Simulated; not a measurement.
# From PBE to G0W0: Cu2SO4 (layers cut from the bulk crystal)

How far does one-shot GW move the PBE gap of Cu2SO4 (layers cut from the bulk crystal)?

Method: PBE, then G0W0 on it, plane waves, PAW.

In doubt: one-shot GW on d or f shells is unsure (step 3), so the values of those runs are not to be relied on.

**1. The starting structure**

The cell holds 7 atoms: 4 O, 2 Cu and 1 S. Its edges and angles: a = 5.799 Å, b = 4.504 Å, c = 26.800 Å, α = 90.0°, β = 90.0°, γ = 112.8°. It derives from Cu2SO4. Vacuum lies along c.

The structure was relaxed with PBE-D3(BJ). The runs that relaxed it are not among those shown. The default PAW set here is soft_2. Its files were made with PBE. The Coulomb interaction is cut off across the vacuum.

**2. Bands along the symmetry lines**

Levels along a band path and on the mesh show where this functional puts the band edges.

This step: DFT, PBE, plane waves, PAW.

input.yaml

```yaml
crystal:
  lattice:
    - [5.799407734, 0.0114263167, 0.0]
    - [-1.7570961877, 4.1469332413, 0.0]
    - [0.0, 0.0, 26.8]
  atoms:
    - { symbol: O, position: [0.7236074709, 0.551295545, 0.4664803265] }
    - { symbol: O, position: [0.0400105291, 0.330513455, 0.4664803265] }
    - { symbol: Cu, position: [0.381809, 0.4409045, 0.4728832445] }
    - { symbol: S, position: [0.881809, 0.4409045, 0.4999999081] }
    - { symbol: Cu, position: [0.381809, 0.9409045, 0.5271190773] }
    - { symbol: O, position: [0.0400086704, 0.7095060197, 0.5335196735] }
    - { symbol: O, position: [0.7236093296, 0.1723029803, 0.5335196735] }
  periodic: [true, true, false]
kpoints:
  mp_grid: { grid: [4, 6, 1] }
  band_path:
    path: [[0, 0, 0], [0.5, 0, 0], [0.5, 0.5, 0], [0, 0.5, 0], [0, 0, 0]]
    npoints: 10
hamiltonian:
  xc: pbe
scf:
  occupations: { method: fermi_dirac, width: 0.02 }
  n_extra_bands: 6
output:
  eigenvalues: true
  write_density: true
  write_potential: true
  elf: true
  volumetric_format: npy
```

The run is started by

```
dft run input.yaml --threads 4 --pin off --max-ram 17510MiB --backend cpu --events-out ev --progress --plain --runs-dir out
```

Numbers of over 12 decimals in the logs are rounded to 6 here.

Output:

```text
Warning: 2 symmetry operations that the atoms keep within the bar at which the run's group was sought (crystal.symmetry.tolerance 1.0e-5, or twice it) were not taken beside the 2 unitary ones that the detection took (of a slab, those that keep its plane). If the more symmetric cell is meant, write the vectors of crystal.lattice to more decimals, or, with the positions in fractional coordinates, give it by lengths and [...]
scf.n_extra_bands = 6 over 34 filled bands (N_el = 68.0): the run solves 40 bands
Engine: dft, aarch64-unknown-linux-gnu
Pseudopotentials: kind: paw
Pseudopotential: O, paw, valence charge 6, recommended cutoff 420 eV (normal), O.paw
Pseudopotential: Cu, paw, valence charge 19, recommended cutoff 420 eV (normal), Cu.paw
Pseudopotential: S, paw, valence charge 6, recommended cutoff 420 eV (normal), S.paw
Functional definition: PBE
  parameter kappa = 0.804
  parameter beta = 0.066725
  exchange = pbe_x(kappa = kappa, mu = beta*pi^2/3)
  correlation = pbe_c(beta = beta)
Crystal: 7 atoms, lattice volume = 645.072 Å³
Basis set: ecut = 420 eV, 12667 PW (Γ)
Bands: 40, of which v1, the nominal top of the filled ones, is band 34 counted from 1 (33 counted from 0)
Symmetry: 2 space group operations
Space group: P2 (ITA 3), of the structure as read, at distance tolerance 8.6e-5 Å
k-points: 14 of 24
Non-local potential: O, projectors of the file, l = 0: 2, l = 1: 2, l = 2: 1
Non-local potential: Cu, projectors of the file, l = 0: 3, l = 1: 2, l = 2: 3, l = 3: 1
Non-local potential: S, projectors of the file, l = 0: 2, l = 1: 2, l = 2: 2
PAW form: soft (Blöchl's): semilocal exchange-correlation on the pseudo side does not see the compensation charge
PAW one-centre angular grid: O, 110 points (default); XC on 64 Gauss nodes
PAW one-centre angular grid: Cu, 590 points (default); XC on 64 Gauss nodes
PAW one-centre angular grid: S, 110 points (default); XC on 64 Gauss nodes
Initial density: superposition of atomic densities (neutral atoms: chi_scale 0, normalization atom), corrected by the library's trained network
Initial wavefunctions: pseudopotential atomic-orbital guess
Functional: x = pbe(κ = 0.804, μ = 0.219515), c = pbe(β = 0.066725)
SCF iter   1: F=—  HF=-16418.072162 eV  |F-HF|=—  |Δ(HF+E_count)|=         —  Δρ=3.89e-3  dr2=7.11e-2  ethr=1.77e-3  ⟨swp⟩=15.1  Hψ=3737  notcnv=0
preconditioner: auto → Resta (q_TF=auto, 1.875 Å⁻¹)  ε∞=1.9  [insulator: Δε(μ)=2.183 eV  Ē_g=11.411 eV  σ=0.020 eV  W_gap=1.00  n_scr=76 (ndim 8)  ℏωp=10.5 eV  f_vac=0.825  D(μ)=0.00/eV (n_scr^D=0)  ε∞_Penn≈1.9  vacuum switching on, ρ_ref=9.4e-3 e/Å³]
SCF iter   2: F=—  HF=-16418.091345 eV  |F-HF|=—  |Δ(HF+E_count)|=   1.92e-2  Δρ=5.22e-3  dr2=9.89e-2  ethr=1.05e-4  ⟨swp⟩=4.9  Hψ=1467  notcnv=0  defer=25
SCF iter   3: F=—  HF=-16418.069887 eV  |F-HF|=—  |Δ(HF+E_count)|=   2.15e-2  Δρ=7.05e-4  dr2=2.26e-3  ethr=1.05e-4  ⟨swp⟩=3.9  Hψ=1154  notcnv=0  defer=25
SCF iter   4: F=—  HF=-16418.072475 eV  |F-HF|=—  |Δ(HF+E_count)|=   2.59e-3  Δρ=1.52e-4  dr2=1.32e-4  ethr=3.32e-6  ⟨swp⟩=2.8  Hψ=1084  notcnv=0  defer=26
SCF iter   5: F=—  HF=-16418.072633 eV  |F-HF|=—  |Δ(HF+E_count)|=   1.58e-4  Δρ=1.03e-4  dr2=4.55e-5  ethr=1.94e-7  ⟨swp⟩=3.3  Hψ=1184  notcnv=0  defer=26
SCF iter   6: F=—  HF=-16418.072670 eV  |F-HF|=—  |Δ(HF+E_count)|=   3.68e-5  Δρ=1.66e-4  dr2=1.29e-4  ethr=6.69e-8  ⟨swp⟩=2.1  Hψ=999  notcnv=0  defer=26  recentre
SCF iter   7: F=—  HF=-16418.072653 eV  |F-HF|=—  |Δ(HF+E_count)|=   1.61e-5  Δρ=4.13e-5  dr2=7.63e-6  ethr=6.69e-8  ⟨swp⟩=3.2  Hψ=1100  notcnv=0  defer=26
SCF iter   8: F=—  HF=-16418.072654 eV  |F-HF|=—  |Δ(HF+E_count)|=   4.50e-7  Δρ=5.55e-6  dr2=1.51e-7  ethr=1.12e-8  ⟨swp⟩=2.5  Hψ=764  notcnv=0  defer=26
SCF iter   9: F=-16418.072654 eV  HF=-16418.072654 eV  |F-HF|=1.53e-8  |Δ(HF+E_count)|=   8.15e-8  Δρ=3.03e-6  dr2=3.90e-8  ethr=1.47e-10  ⟨swp⟩=19.6  Hψ=2245  notcnv=0
SCF 1 converged in 9 iterations: F = -16418.072654 eV  dr2 = 3.90e-8
  greatest PAW one-centre occupation: 1.000 electrons in one spin orbital (limit 2), on the Cu atom at site 2 (counted from 0), in its partial waves of l = 0
NSCF: frozen V_eff on 41 k-points
WARN: The output density's exchange-correlation potential varies sharply where the density is thin. Do not read a vacuum level from v_tot or v_xc, or from such a field of the output density. On a cell that repeats whose density bears no net charge and no dipole along the vacuum's axis use v_es (v_loc + v_h of the components); under efield.dipole_correction with no amplitude use v_es + v_field, which holds any externa [...]
SCF converged after 9 iterations
Free energy (F): -16418.072654 eV
Harris-Foulkes:  -16418.072654 eV  (|F-HF|=1.53e-8)
Internal energy: -16418.072654 eV  (E = F + TS)
E sigma→0 (E₀):  -16418.072654 eV
Fermi energy:    -4.368652 eV
--- Per-component energies (eV) ---
  E_band       = -1981.195353
  E_kinetic    = 1419.488235
  E_local      = -112699.077041  (includes V_loc(G=0)·N_el)
  E_nonlocal   = 1017.415117
  E_hartree    = 55025.574508
  E_xc         = -566.193343
  E_vxc        = -688.400645  (∫ρ·V_xc dr)
  E_paw        = -4575.511381  (= ΣΔE_a)
  E_vpaw       = -1081.773042  (= ΣTr[D̂ρ^β])
  E_aug_tail   = 0.010263  (compensation charges beyond the density's cutoff)
  E_ewald      = 43960.220988
  E_smearing   = -0.000000  (= −TS)
  E_closure    = -0.000000  (closes the sum)
  Σ components = -16418.072654   (vs F -16418.072654, Δ=0.00e0)
--- Band table (eV; the first three rows and the last of 14) ---
  k-point 0: bands = [... 30 lower, -6.5223, -6.4369, -6.4250, -5.6996, -3.3196, -1.6413 (-1.6413°), -0.5350 (-0.5363°), -0.1447 (-0.1447°), ... 2 higher]
  k-point 1: bands = [... 30 lower, -6.5179, -6.4523, -6.2948, -5.6976, -3.1140, -1.4952 (-1.4952°), -0.8051 (-0.8050°), -0.4030 (-0.4035°), ... 2 higher]
  k-point 2: bands = [... 30 lower, -6.4556, -6.3573, -6.2021, -5.7684, -2.7016, -1.9025, -0.8967 (-0.8967°), -0.2966 (-0.2966°), ... 2 higher]
  k-point 13: bands = [... 30 lower, -6.4194, -6.2368, -6.0549, -6.0156, -2.6374, -2.0899, -0.6017, -0.3603, ... 2 higher]
  ° read free of the cell's end (the report's vacuum.weakly_bound_levels)
```

Wall time 25 s (4 threads of Arm Neoverse V1, shared host); peak memory 1.3 GiB.

The column dr2 measures how far the density is from self-consistency, as an energy; F and HF (Harris–Foulkes) agree once it is small.

Numbers from this step:

| Quantity | Value |
| --- | --- |
| filled bands | 34 |
| gap | 2.098 eV |
| valence top at | X |
| conduction bottom at | Γ |
| least direct gap | 2.380 eV |
| cell height | 26.80 Å |
| thickness between outer atoms | 1.797 Å |
| ionisation potential (top face) | 5.418 eV |
| electron affinity (top face) | 3.319 eV |

Over mesh and path the gap is 2.098 eV, from k = (0.500, 0.000, 0.000) to k = Γ. The least direct gap found is 2.380 eV, at k = Γ. The program's warnings for this run: near symmetry operations not taken; xc potential rough in thin density.

Electronic bands along the path, in eV, zero at the top of the highest nominally filled band:

```csv
point,band 31,band 32,band 33,band 34,band 35,band 36,band 37,band 38
Γ,-1.10,-1.02,-1.01,-0.28,2.10,3.78,4.88,5.27
halfway,-1.08,-1.03,-0.88,-0.15,2.55,3.82,5.05,5.36
X,-1.00,-0.96,-0.89,0.00,3.27,3.89,4.84,5.59
halfway,-0.99,-0.97,-0.80,-0.21,2.93,3.80,4.58,5.46
S,-1.00,-0.82,-0.64,-0.60,2.78,3.33,4.82,5.06
halfway,-1.00,-0.79,-0.71,-0.58,2.90,3.19,4.56,5.33
Y,-1.00,-0.82,-0.64,-0.60,2.78,3.33,4.82,5.06
halfway,-1.07,-1.00,-0.82,-0.29,2.52,3.87,4.33,5.11
Γ,-1.10,-1.02,-1.01,-0.28,2.10,3.78,4.88,5.27
```

ELF in the ca plane at fractional y = 0.441, with atoms of Cu and S within 0.2 Å of it. It is the smooth field of the valence electrons, not physical close to the nuclei.

Values, 8 rows by 16 columns, each cell a mean:
```
0.00 0.00 0.00 0.00 0.00 0.00 0.02 0.21 0.47 0.31 0.13 0.01 0.00 0.00 0.00 0.00
0.00 0.00 0.00 0.00 0.00 0.00 0.06 0.45 0.65 0.41 0.16 0.02 0.00 0.00 0.00 0.00
0.00 0.00 0.00 0.00 0.00 0.00 0.11 0.72 0.72 0.22 0.12 0.02 0.00 0.00 0.00 0.00
0.00 0.00 0.00 0.00 0.00 0.00 0.03 0.23 0.30 0.10 0.02 0.00 0.00 0.00 0.00 0.00
0.00 0.00 0.00 0.00 0.00 0.01 0.08 0.20 0.53 0.18 0.04 0.00 0.00 0.00 0.00 0.00
0.00 0.00 0.00 0.00 0.00 0.01 0.06 0.16 0.32 0.15 0.03 0.00 0.00 0.00 0.00 0.00
0.00 0.00 0.00 0.00 0.00 0.00 0.05 0.44 0.52 0.11 0.04 0.01 0.00 0.00 0.00 0.00
0.00 0.00 0.00 0.00 0.00 0.00 0.12 0.72 0.73 0.35 0.17 0.02 0.00 0.00 0.00 0.00
```
Columns run along c (16.0 Å, from fractional 0.17 to 0.77 of the cell), rows up along a (5.8 Å). Atoms in or near the plane, at fractional coordinates: Cu at (0.47, 0.38), S at (0.50, 0.88).

Electrostatic potential energy in the ca plane at fractional y = 0.441, with atoms of Cu and S within 0.2 Å of it. With pseudopotentials it is smooth inside the atoms' cores, unlike the true potential.

Ten even steps from '0' (-40 eV) to '9' (0 eV), each cell a mean:
```
99999999999999999999720004899999999999999999
99999999999999999999710002799999999999999999
99999999999999999999720004899999999999999999
99999999999999999997212247899999999999999999
99999999999999999996006788999999999999999999
99999999999999999998448899999999999999999999
99999999999999999998667899999999999999999999
99999999999999999985102689999999999999999999
99999999999999999972000489999999999999999999
99999999999999999972000489999999999999999999
99999999999999999985102689999999999999999999
99999999999999999998667899999999999999999999
99999999999999999998448899999999999999999999
99999999999999999996006788999999999999999999
99999999999999999997213247899999999999999999
```
Columns run along c (16.0 Å, from fractional 0.19 to 0.78 of the cell; values clipped at the 3rd and 97th percentile), rows up along a (5.8 Å). Atoms in or near the plane, at fractional coordinates: Cu at (0.47, 0.38), S at (0.50, 0.88).

**3. One-shot GW**

G0W0 replaces the xc potential by a self-energy built once from the orbitals of the start. Levels are corrected in the window of bands that the input names, at points of the mesh.

This step: G0W0 on PBE, plane waves, PAW.

input.yaml, the sections that differ from step 2:

```yaml
kpoints:
  mp_grid: { grid: [2, 4, 1] }
scf:
  occupations: { method: fixed }
  convergence: { dr2_threshold: 1.0e-10 }
gw:
  n_empty_bands: 442
  ecut_chi: 45.0
  qp_bands: [v2, c2]
  qp_kpoints: band_edges
  screening: { model: contour_deformation }
# crystal, hamiltonian: as in step 2
# output: removed
```

Output:

```text
[...]
Crystal: 7 atoms, lattice volume = 645.072 Å³
Basis set: ecut = 420 eV, 12667 PW (Γ)
Bands: 41, of which v1, the nominal top of the filled ones, is band 34 counted from 1 (33 counted from 0)
Symmetry: 2 space group operations
[...]
k-points: 6 of 8
[...]
SCF iter   1: F=—  HF=-16418.084876 eV  |F-HF|=—  |Δ(HF+E_count)|=         —  Δρ=3.64e-3  dr2=6.37e-2  ethr=1.77e-3  ⟨swp⟩=6.8  Hψ=1197  notcnv=0  defer=29
[...]
SCF iter  13: F=-16418.075986 eV  HF=-16418.075986 eV  |F-HF|=6.55e-11  |Δ(HF+E_count)|=  2.44e-10  Δρ=5.50e-8  dr2=1.18e-11  ethr=1.00e-12  ⟨swp⟩=24.8  Hψ=1427  notcnv=0
SCF 1 converged in 13 iterations: F = -16418.075986 eV  dr2 = 1.18e-11
[...]
NSCF: frozen V_eff on 6 k-points
G₀W₀ screening: q 1/6
[... further progress lines ...]
[...]
SCF converged after 13 iterations
Free energy (F): -16418.075986 eV
[...]
Internal energy: -16418.075986 eV  (E = F + TS)
E sigma→0 (E₀):  -16418.075986 eV
Fermi energy:    -5.420818 eV
[...]
--- Band table (eV; the first three rows and the last of 6) ---
  k-point 0: bands = [... 30 lower, -6.5248, -6.4393, -6.4281, -5.7027, -3.3214, -1.6418 (-1.6417°), -0.5357 (-0.5370°), -0.1455 (-0.1455°), ... 3 higher]
  k-point 1: bands = [... 30 lower, -6.4930, -6.4177, -6.2422, -5.7159, -2.9036, -1.5452, -1.0933 (-1.0933°), -0.3048 (-0.3049°), ... 3 higher]
  k-point 2: bands = [... 30 lower, -6.4227, -6.2392, -6.0576, -6.0185, -2.6387, -2.0912, -0.6023, -0.3608, ... 3 higher]
  k-point 5: bands = [... 30 lower, -6.4222, -6.2398, -6.0577, -6.0182, -2.6389, -2.0908, -0.6023, -0.3608, ... 3 higher]
  ° read free of the cell's end (the report's vacuum.weakly_bound_levels)
  °? not known for the slab's own: over its row's bound_up_to_ev there, or no deeper under its free states than its continued_xc_part_ev in size
--- G₀W₀: contour deformation, 6 samples at zero and on the imaginary axis and 1 off it, 8 q-points, 442 empty bands' worth ---
  eigenvalues of the whole cell's RPA ε∞ on this k-mesh (on a slab, of 1 + 4πα/V) = 1.1003, 1.3973, 1.4155; static W/v taken at q = 0 is 0.803108
  gw.qp_kpoints: band_edges: 6 of 6 stored k-points solved, in 1 pass; an edge of the gap read off the rows below is read off those points alone
  `?` marks the rows in doubt; gw_qp.tsv's column doubts and the gw_qp event give each row's grounds
    ik  band        ε_KS         Σx   Σc(E_QP)       V_xc       Z   E_QP_lin       E_QP  E_QP is
     0    33     -6.4281   -45.6822     7.6149   -36.3239  0.6631    -8.3975    -8.1715  root ?
     0    34     -5.7027   -40.0791     5.3658   -33.2437  0.7075    -7.2655    -7.1723  root
     0    35     -3.3214   -18.5441    -2.4203   -22.4301  0.7811    -1.8063    -1.8558  root
     0    36     -1.6418    -6.3805    -2.3523    -9.8841  0.8300    -0.4598    -0.4905  root
     1    33     -6.2422   -44.1899     7.4363   -34.9445  0.6778    -8.2677    -8.0513  root ?
     1    34     -5.7159   -40.1995     5.3699   -33.3680  0.7080    -7.2697    -7.1776  root
     1    35     -2.9036   -17.3262    -2.5863   -21.3970  0.7778    -1.3520    -1.4191  root
     1    36     -1.5452    -5.9645    -2.6976    -9.7761  0.8130    -0.4003    -0.4313  root
     2    33     -6.0576   -41.0028     6.1499   -33.2227  0.6951    -7.8365    -7.6878  root ?
     2    34     -6.0185   -41.2919     6.1881   -33.4473  0.6979    -7.8185    -7.6750  root ?
     2    35     -2.6387   -12.4462    -2.8698   -16.7160  0.7887    -1.1817    -1.2387  root
     2    36     -2.0912   -12.4232    -2.7845   -16.5886  0.7817    -0.6482    -0.7103  root
     3    33     -6.3138   -45.2269     7.6602   -35.7507  0.6711    -8.3661    -8.1298  root ?
     3    34     -5.4208   -38.6991     4.8811   -32.4195  0.7213    -6.8874    -6.8193  root
     3    35     -2.1541   -18.8401    -2.8810   -23.2933  0.7565    -0.4841    -0.5818  root
     3    36     -1.5288    -6.7711    -2.6885   -10.6528  0.8164    -0.3026    -0.3356  root
     4    33     -6.2194   -44.0167     7.3636   -34.8422  0.6798    -8.2424    -8.0303  root ?
     4    34     -5.6287   -39.8405     5.2325   -33.1548  0.7117    -7.1683    -7.0818  root
     4    35     -2.4899   -17.0312    -2.7543   -21.3190  0.7722    -0.8842    -0.9563  root
     4    36     -1.6189    -5.4422    -2.6672    -9.2059  0.8200    -0.4923    -0.5224  root
     5    33     -6.0577   -41.0067     6.1543   -33.2236  0.6952    -7.8379    -7.6866  root ?
     5    34     -6.0182   -41.2974     6.1995   -33.4420  0.6973    -7.8199    -7.6741  root ?
     5    35     -2.6389   -12.4471    -2.8647   -16.7144  0.7901    -1.1803    -1.2364  root
     5    36     -2.0908   -12.4228    -2.7784   -16.5903  0.7824    -0.6404    -0.7017  root
```

It took 2.9 min on 4 threads; peak memory 6.5 GiB.

Numbers from this step:

```
bands summed                                    : 476
plane waves in the screening matrix             : 447
q-points in the mesh                            : 8
G0W0 gap over the corrected points              : 4.964 eV
k of the valence top                            : -0.5, 0, 0
k of the conduction bottom                      : 0, 0, 0
starting gap on the mesh                        : 2.099 eV
Z at the valence top                            : 0.7213
Z at the conduction bottom                      : 0.7811
least direct G0W0 gap over the corrected points : 5.316 eV
```

Over all 6 irreducible mesh points the G0W0 gap is 4.964 eV, from k = (-0.500, 0.000, 0.000) to k = Γ. The PBE gap of this run on the mesh is 2.099 eV. The two states that bound the G0W0 gap lie that far apart at the start, so the correction of the gap is 4.964 − 2.099 = +2.865 eV. The start of this run differs from the step before in mesh (4×6×1 and 2×4×1). The program's warnings for this run: near symmetry operations not taken. The program marks 8 of the 24 corrected levels as in doubt (energies apart), neither edge state among them.

Labels follow the order of the start: v1 is the top filled band, c1 the lowest empty one; levels that stay degenerate share a row, the window can cut a multiplet, doubted levels are not marked in this list, bands outside the window were not corrected, and the list may be a part of the corrected levels. Levels before and after the correction, in eV, zero at the valence-band top of each column:

```csv
,conduction bottom,valence top
Kohn-Sham,2.10,0.00
G0W0,4.96,0.00
```

```csv
,level,occupation,energy (eV)
Kohn-Sham,Γ v2,2,-1.007
Kohn-Sham,Γ v1,2,-0.282
Kohn-Sham,Γ c1,0,2.099
Kohn-Sham,Γ c2,0,3.779
Kohn-Sham,(-0.5 0 0) v2,2,-0.893
Kohn-Sham,(-0.5 0 0) v1,2,0.000
Kohn-Sham,(-0.5 0 0) c1,0,3.267
Kohn-Sham,(-0.5 0 0) c2,0,3.892
G0W0,Γ v2,2,-1.352
G0W0,Γ v1,2,-0.353
G0W0,Γ c1,0,4.964
G0W0,Γ c2,0,6.329
G0W0,(-0.5 0 0) v2,2,-1.311
G0W0,(-0.5 0 0) v1,2,0.000
G0W0,(-0.5 0 0) c1,0,6.238
G0W0,(-0.5 0 0) c2,0,6.484
```

The parts of the quasiparticle energy for the two states that bound the G0W0 gap, in eV on the run's own scale (QP = start + Σx + Σc − Vxc, with Σc at the quasiparticle energy):

```csv
edge,k,band,start,Σx,Σc,Vxc,Z,QP
valence top,"(-0.500, 0.000, 0.000)",34,−5.421,−38.699,4.881,−32.419,0.721,−6.819
conduction bottom,Γ,35,−3.321,−18.544,−2.420,−22.430,0.781,−1.856
```

(Part 1 of 2 ends here.)

[Paths, hosts, dates, memory and timing lines, banners, echoed tables and standing remarks are left out of the program output.]

[Logs are printed without paths, hosts, clocks, repeated set-up lines and the standing remarks that a program may print on its own settings, such as how far it seeks lower states.]

[Runs of the session that timed out or met a known fault of the program may be left out.]

[Cells called generated may have been cut or substituted from an entry of the Crystallography Open Database or the Materials Project.]

[Hosts, paths, dates, database ids (printed as entryN), source tags and the programs' standing remarks are cut or masked in the printed files.]
